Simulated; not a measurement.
# NaWO3, mode at Γ of 35.6i cm⁻¹, pattern of space group no. 167: energy from the parent against largest atomic shift, fitted and tested on a withheld row

The database entry behind the starting cell is an old determination (1949), so it need not match the best structure at ambient conditions.

System: NaWO3, mode at Γ of 35.6i cm⁻¹, pattern of space group no. 167, 2 Na, 2 W and 6 O in the cell. Cell as run: a = 5.481, b = 5.481, c = 5.481 Å, angles 90.0, 60.0, 60.0°, 10 atoms. From the study “NaWO3 (Pm-3m): following an unstable mode”.

Method: DFT PBEsol, scalar-relativistic, plane waves, PAW; PAW set soft_1. Settings shared by all rows: cutoff 420 eV, Methfessel-Paxton occupations, smearing width 0.2 eV. How so shallow a well moves with the k mesh was not tested. Each path keeps the symmetry of its pattern, so a lower phase may lie along a pattern not tried. Spin-orbit coupling is left out, which can matter for the heavy elements here. A phonon run warned that its eigensolver left some bands unconverged in a pass.

The table, with one value held back:

| largest atomic shift (Å) | energy from the parent (meV/atom) |
| --- | --- |
| 0 | 0.00 |
| 0.04 | -0.03 |
| 0.08 | -0.07 |
| 0.14 | ? |
| 0.22 | 2.89 |
| 0.32 | 15.13 |

Q: Fit the rows given and predict the energy from the parent at largest atomic shift = 0.14 Å.

**Law.** Measured from the parent, where it is zero, the energy is expanded in even powers of the amplitude, as for a mode whose two signs are alike. In symbols, E = c2 u² + c4 u⁴ + c6 u⁶, with energy from the parent in meV/atom.

**Fit.** Least squares on 4 rows gives c2 = -21.838, c4 = 1710.63 and c6 = -531.824.

```csv
largest atomic shift (Å),computed,fit,computed − fit
0.04,-0.03,-0.031,0.001
0.08,-0.07,-0.070,0.000
0.22,2.89,2.890,0.000
0.32,15.13,15.130,0.000
```

The quadratic term is negative, so the parent is unstable along this mode; the fit's minimum lies at u = 0.08 Å, 0.0698 meV/atom down.

**Prediction.** At largest atomic shift = 0.14 Å the law predicts 0.225 meV/atom. The computed value is 0.22 meV/atom, within one unit of its last digit of the prediction. The row lies between fitted rows, so this is an interpolation.

Measured cost of this study's runs, whether or not they are used above (NaWO3, cutoff 420 eV), all on 4 threads of Intel Xeon 6975P-C (Granite Rapids), shared host:

| run | level | atoms | k-mesh | q-mesh | runs | wall time |
| --- | --- | --- | --- | --- | --- | --- |
| SCF | PBEsol, spin-polarised | 5 | 8×8×8 | – | 1 | 1.6 s |
| SCF | PBEsol, spin-polarised | 10 | 8×8×8 | – | 1 | 4.7 s |
| SCF | PBEsol, spin-polarised | 10 | 8×8×4 | – | 1 | 9.9 s |
| SCF | PBEsol, spin-polarised | 10 | 6×6×6 | – | 1 | 1.6 s |
| cell relaxation | PBEsol | 10 | 10×10×10 | – | 2 | 11 to 13 s each |
| cell relaxation | PBEsol | 10 | 12×12×12 | – | 2 | 7.2 to 58 s each |
| DFPT phonons | PBEsol | 10 | 12×12×12 | – | 1 | 3.9 min |
| DFPT phonons | PBEsol | 10 | 12×12×12 | 2×2×2 | 3 | 20 to 21 min each |
| SCF | PBEsol | 10 | 12×12×12 | – | 14 | 3.5 to 18 s each |
| DFPT phonons | PBEsol | 10 | 10×10×10 | – | 1 | 8.3 min |

[Logs are printed without paths, hosts, clocks, repeated set-up lines and the standing remarks that a program may print on its own settings, such as how far it seeks lower states.]

[Hosts, paths, dates, database ids (printed as entryN), source tags and the programs' standing remarks are cut or masked in the printed files.]
